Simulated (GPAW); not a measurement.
# How Ag absorbs and reflects light

Aim: the dielectric function of Ag, and the optical constants that follow from it.

Calculated with GPAW 26.7.0; DFT, PBE, plane-wave PAW (GPAW data sets), scalar-relativistic, RPA, optical limit.

Most raw output is cut from this account.

### 1. The structure

Symmetry: Fm-3m, No. 225, cubic system. Conventional cell: a = 4.085 Å, b = 4.085 Å, c = 4.085 Å, α = 90.00°, β = 90.00°, γ = 90.00°. Ag has 12 Ag at 2.89 Å nearest.

Structure file:

```cif
data_structure
_symmetry_space_group_name_H-M 'P 1'
_symmetry_Int_Tables_number 1
_cell_length_a 2.8889
_cell_length_b 2.8889
_cell_length_c 2.8889
_cell_angle_alpha 60.000
_cell_angle_beta 60.000
_cell_angle_gamma 60.000
_cell_volume 17.05
loop_
_atom_site_label
_atom_site_type_symbol
_atom_site_fract_x
_atom_site_fract_y
_atom_site_fract_z
_atom_site_occupancy
Ag1 Ag 0.00000 0.00000 0.00000 1
```

### 2. Ground state

First the ground state: is it a metal or has it a gap?

This step: DFT, PBE, plane-wave PAW (GPAW data sets), scalar-relativistic, ground state (GPAW 26.7.0).

gs.py reads:

```python
from ase import Atoms
from ase.dft.bandgap import bandgap
from gpaw import GPAW, PW, FermiDirac

atoms = Atoms(['Ag'],
              cell=[[0.000000000000, 2.042750000000, 2.042750000000],
                    [2.042750000000, 0.000000000000, 2.042750000000],
                    [2.042750000000, 2.042750000000, 0.000000000000]],
              scaled_positions=[[0.000000000000, 0.000000000000, 0.000000000000]],
              pbc=[True, True, True])
atoms.calc = GPAW(mode=PW(500), xc='PBE', kpts={'size': (9, 9, 9), 'gamma': True},
                  occupations=FermiDirac(0.05), maxiter=150, txt='gs.txt')
print('energy (eV)', atoms.get_potential_energy())
print('Fermi level (eV)', atoms.calc.get_fermi_level())
print('valence electrons', atoms.calc.get_number_of_electrons())
print('gap (eV)', bandgap(atoms.calc, output=None)[0])
print('direct gap (eV)', bandgap(atoms.calc, direct=True, output=None)[0])
atoms.calc.write('gs.gpw')
```

Launch:

```bash
> OMP_NUM_THREADS=1 python gs.py
```

The job ended after 4.5 s (1 thread of Arm Neoverse V1, shared host; peak memory 0.14 GiB).

Read-outs, printed or worked out from the files:

| Property | Result |
| --- | --- |
| energy | -2.874 eV |
| Fermi energy | 8.573 eV |
| electrons | 17 |

There are states at the Fermi level within the smearing, so the occupations stay smeared and the carriers get a Drude term.

### 3. Bands for the response

The response needs many more empty bands than the density does.

This step: DFT, PBE, plane-wave PAW (GPAW data sets), scalar-relativistic, bands at fixed density (GPAW 26.7.0).

nscf.py reads:

```python
from ase.dft.bandgap import bandgap
from gpaw import GPAW, FermiDirac

calc = GPAW('gs.gpw').fixed_density(kpts={'size': (21, 21, 21), 'gamma': True}, nbands=26, convergence={'bands': 20},
                                    occupations=FermiDirac(0.05), txt='nscf.txt')
print('gap (eV)', bandgap(calc, output=None)[0])
print('direct gap (eV)', bandgap(calc, direct=True, output=None)[0])
print('top band over the Fermi level (eV)', min(calc.get_eigenvalues(kpt=k)[19] for k in range(len(calc.get_ibz_k_points()))) - calc.get_fermi_level())
calc.write('full.gpw', mode='all')
```

Launch:

```bash
> OMP_NUM_THREADS=1 python nscf.py
```

Wall time 41 s (1 thread); peak memory 0.21 GiB.

### 4. Dielectric function, RPA

Local fields let the induced charge screen the field inside the cell, which as a rule lowers ε, most along directions where the density is uneven.

This step: DFT, PBE, plane-wave PAW (GPAW data sets), scalar-relativistic, RPA, optical limit (GPAW 26.7.0).

df.py reads:

```python
from gpaw.response.df import DielectricFunction

df = DielectricFunction('full.gpw', frequencies={'type': 'nonlinear', 'domega0': 0.03, 'omega2': 8},
                        ecut=50,
                        eta=0.15,
                        nbands=20,
                        rate=0.05,
                        txt='df.txt')
for direction in ['x']:
    df.get_dielectric_function(xc='RPA', direction=direction, filename=f'df_{direction}.csv')
```

Launch:

```bash
> OMP_NUM_THREADS=1 python df.py
```

Wall time 11 s (1 thread); peak memory 0.21 GiB.

This step gave:

```
main peak of the optical conductivity above 1 eV, first axis : 3.865 eV
```

Table of Im ε, E ∥ x by photon energy; read off at these points:

photon energy (eV), Im ε, E ∥ x and a bar:
```
      0.5         75 ##############################
      1.0         10 ####
      1.5          3 #
      2.0          1 
      2.5          1 
      3.0          1 
      3.5          4 #
      4.0          6 ##
      4.5          5 ##
      5.0          4 #
      5.5          3 #
      6.0          3 #
      6.5          2 
      7.0          2 
      7.5          2 
      8.0          2 
      8.5          2 
      9.0          2 
      9.5          2 
     10.0          2 
     10.5          1 
     11.0          1 
     11.5          1 
     12.0          1 
     12.5          1 
     13.0          2 
     13.5          2
```

Table of Re ε, E ∥ x by photon energy:

| photon energy (eV) | Re ε, E ∥ x |
| --- | --- |
| 0.5 | -366 |
| 1.0 | -90.1 |
| 1.5 | -37.6 |
| 2.0 | -18.9 |
| 2.5 | -9.78 |
| 3.0 | -3.83 |
| 3.5 | -0.825 |
| 4.0 | -2.72 |
| 4.5 | -2.26 |
| 5.0 | -2.03 |
| 5.5 | -2.01 |
| 6.0 | -1.40 |
| 6.5 | -1.25 |
| 7.0 | -0.677 |
| 7.5 | -0.363 |
| 8.0 | 0 |
| 8.5 | 0.0541 |
| 9.0 | 0.133 |
| 9.5 | 0.213 |
| 10.0 | 0.388 |
| 10.5 | 0.361 |
| 11.0 | 0.257 |
| 11.5 | 0.537 |
| 12.0 | 0.522 |
| 12.5 | 0.737 |
| 13.0 | 0.516 |
| 13.5 | 0.501 |

The loss function −Im 1/ε at q → 0, E ∥ x has structure finer than the step of the table below, so its rows give means over 0.5 eV, whole bins alone (the curve runs from 0.305 to 14.0 eV). Peaks (eV: height): 3.26: 0.282, 9.55: 0.653, 11.10: 0.713.

The loss function −Im 1/ε at q → 0, E ∥ x by energy loss; means over each step:

| energy loss (eV) | loss function −Im 1/ε at q → 0, E ∥ x |
| --- | --- |
| 1.0 | 0.00117 |
| 1.5 | 0.00206 |
| 2.0 | 0.00378 |
| 2.5 | 0.00997 |
| 3.0 | 0.112 |
| 3.5 | 0.239 |
| 4.0 | 0.152 |
| 4.5 | 0.172 |
| 5.0 | 0.193 |
| 5.5 | 0.230 |
| 6.0 | 0.290 |
| 6.5 | 0.368 |
| 7.0 | 0.465 |
| 7.5 | 0.571 |
| 8.0 | 0.567 |
| 8.5 | 0.590 |
| 9.0 | 0.568 |
| 9.5 | 0.631 |
| 10.0 | 0.569 |
| 10.5 | 0.612 |
| 11.0 | 0.657 |
| 11.5 | 0.614 |
| 12.0 | 0.617 |
| 12.5 | 0.548 |
| 13.0 | 0.557 |
| 13.5 | 0.565 |

Im ε, E ∥ x against photon energy; read off at these points:

| photon energy (eV) | without local fields | with local fields |
| --- | --- | --- |
| 0.5 | 74.9 | 74.9 |
| 1.0 | 9.51 | 9.51 |
| 1.5 | 2.88 | 2.88 |
| 2.0 | 1.31 | 1.31 |
| 2.5 | 0.859 | 0.858 |
| 3.0 | 1.20 | 1.19 |
| 3.5 | 3.93 | 3.92 |
| 4.0 | 5.58 | 5.60 |
| 4.5 | 4.82 | 4.82 |
| 5.0 | 4.12 | 4.11 |
| 5.5 | 2.96 | 2.94 |
| 6.0 | 2.66 | 2.65 |
| 6.5 | 1.97 | 1.97 |
| 7.0 | 1.94 | 1.94 |
| 7.5 | 1.64 | 1.65 |
| 8.0 | 1.79 | 1.79 |
| 8.5 | 1.59 | 1.61 |
| 9.0 | 1.79 | 1.78 |
| 9.5 | 1.52 | 1.52 |
| 10.0 | 1.72 | 1.72 |
| 10.5 | 1.51 | 1.49 |
| 11.0 | 1.46 | 1.42 |
| 11.5 | 1.46 | 1.41 |
| 12.0 | 1.43 | 1.37 |
| 12.5 | 1.53 | 1.45 |
| 13.0 | 1.67 | 1.59 |
| 13.5 | 1.73 | 1.62 |

Values under 1 per cm are given as 1. The absorption coefficient, E ∥ x by photon energy:

| photon energy (eV) | absorption coefficient, E ∥ x (1/cm) |
| --- | --- |
| 0.492 | 9.7e5 |
| 1.010 | 9.6e5 |
| 1.486 | 9.3e5 |
| 1.985 | 8.8e5 |
| 2.508 | 7.9e5 |
| 3.018 | 5.9e5 |
| 3.510 | 5.5e5 |
| 3.980 | 8.6e5 |
| 4.516 | 8.9e5 |
| 4.981 | 9.1e5 |
| 5.515 | 9.3e5 |
| 6.021 | 9.0e5 |
| 6.494 | 8.8e5 |
| 6.985 | 8.3e5 |
| 7.496 | 7.7e5 |
| 8.026 | 7.7e5 |
| 8.516 | 7.5e5 |
| 9.023 | 8.3e5 |
| 9.483 | 7.9e5 |
| 10.026 | 8.5e5 |
| 10.519 | 8.1e5 |
| 11.029 | 8.4e5 |
| 11.479 | 8.1e5 |
| 12.023 | 8.3e5 |
| 12.504 | 8.5e5 |
| 13.000 | 1.0e6 |
| 13.512 | 1.1e6 |

Optical constants at common wavelengths, from n + ik = √ε:

| wavelength (nm) | n | k | R (%) | 1/α |
| --- | --- | --- | --- | --- |
| 1550 | 0.77 | 11.970 | 97.9 | 10 nm |
| 800 | 0.22 | 5.914 | 97.6 | 11 nm |
| 532 | 0.13 | 3.511 | 96.1 | 12 nm |
| 450 | 0.17 | 2.572 | 91.6 | 14 nm |
| 405 | 0.39 | 1.819 | 70.5 | 18 nm |
| 248 | 1.13 | 1.819 | 42.4 | 11 nm |
| 193 | 0.76 | 1.401 | 39.9 | 11 nm |

A polished face would reflect 96 % of daylight and look near white (CIE x = 0.317, y = 0.336 under D65).

### 5. Summary of results

| Item | Value |
| --- | --- |
| main peak of the optical conductivity above 1 eV, first axis | 3.86 eV |

What this shows: At this level (PBE, RPA) Ag is a metal; it reflects 96 % at 550 nm. A polished face would reflect 96 % of daylight and look near white (CIE x = 0.317, y = 0.336 under D65). The carriers' damping of 0.05 eV is typed, not computed; it shapes the response at the lowest energies. The sum runs over mesh points, so small or evenly spaced maxima can still be ripples of the mesh. In this version of GPAW the matrix elements of the optical limit are incomplete, which can lower ε − 1 by up to a tenth where first-row anions or d states rule, and shift it by more in d metals. GPAW's carrier term has the form −ωp²/(ω + i·rate)², which damps like twice the rate and fails at low energy, so the curves leave the lowest energies out.

[Machine, clock and banner lines and Python warnings are left out of the logs.]

[Logs are printed without paths, hosts, clocks, repeated set-up lines and the standing remarks that a program may print on its own settings, such as how far it seeks lower states.]

[Hosts, paths, dates, database ids (printed as entryN), source tags and the programs' standing remarks are cut or masked in the printed files.]
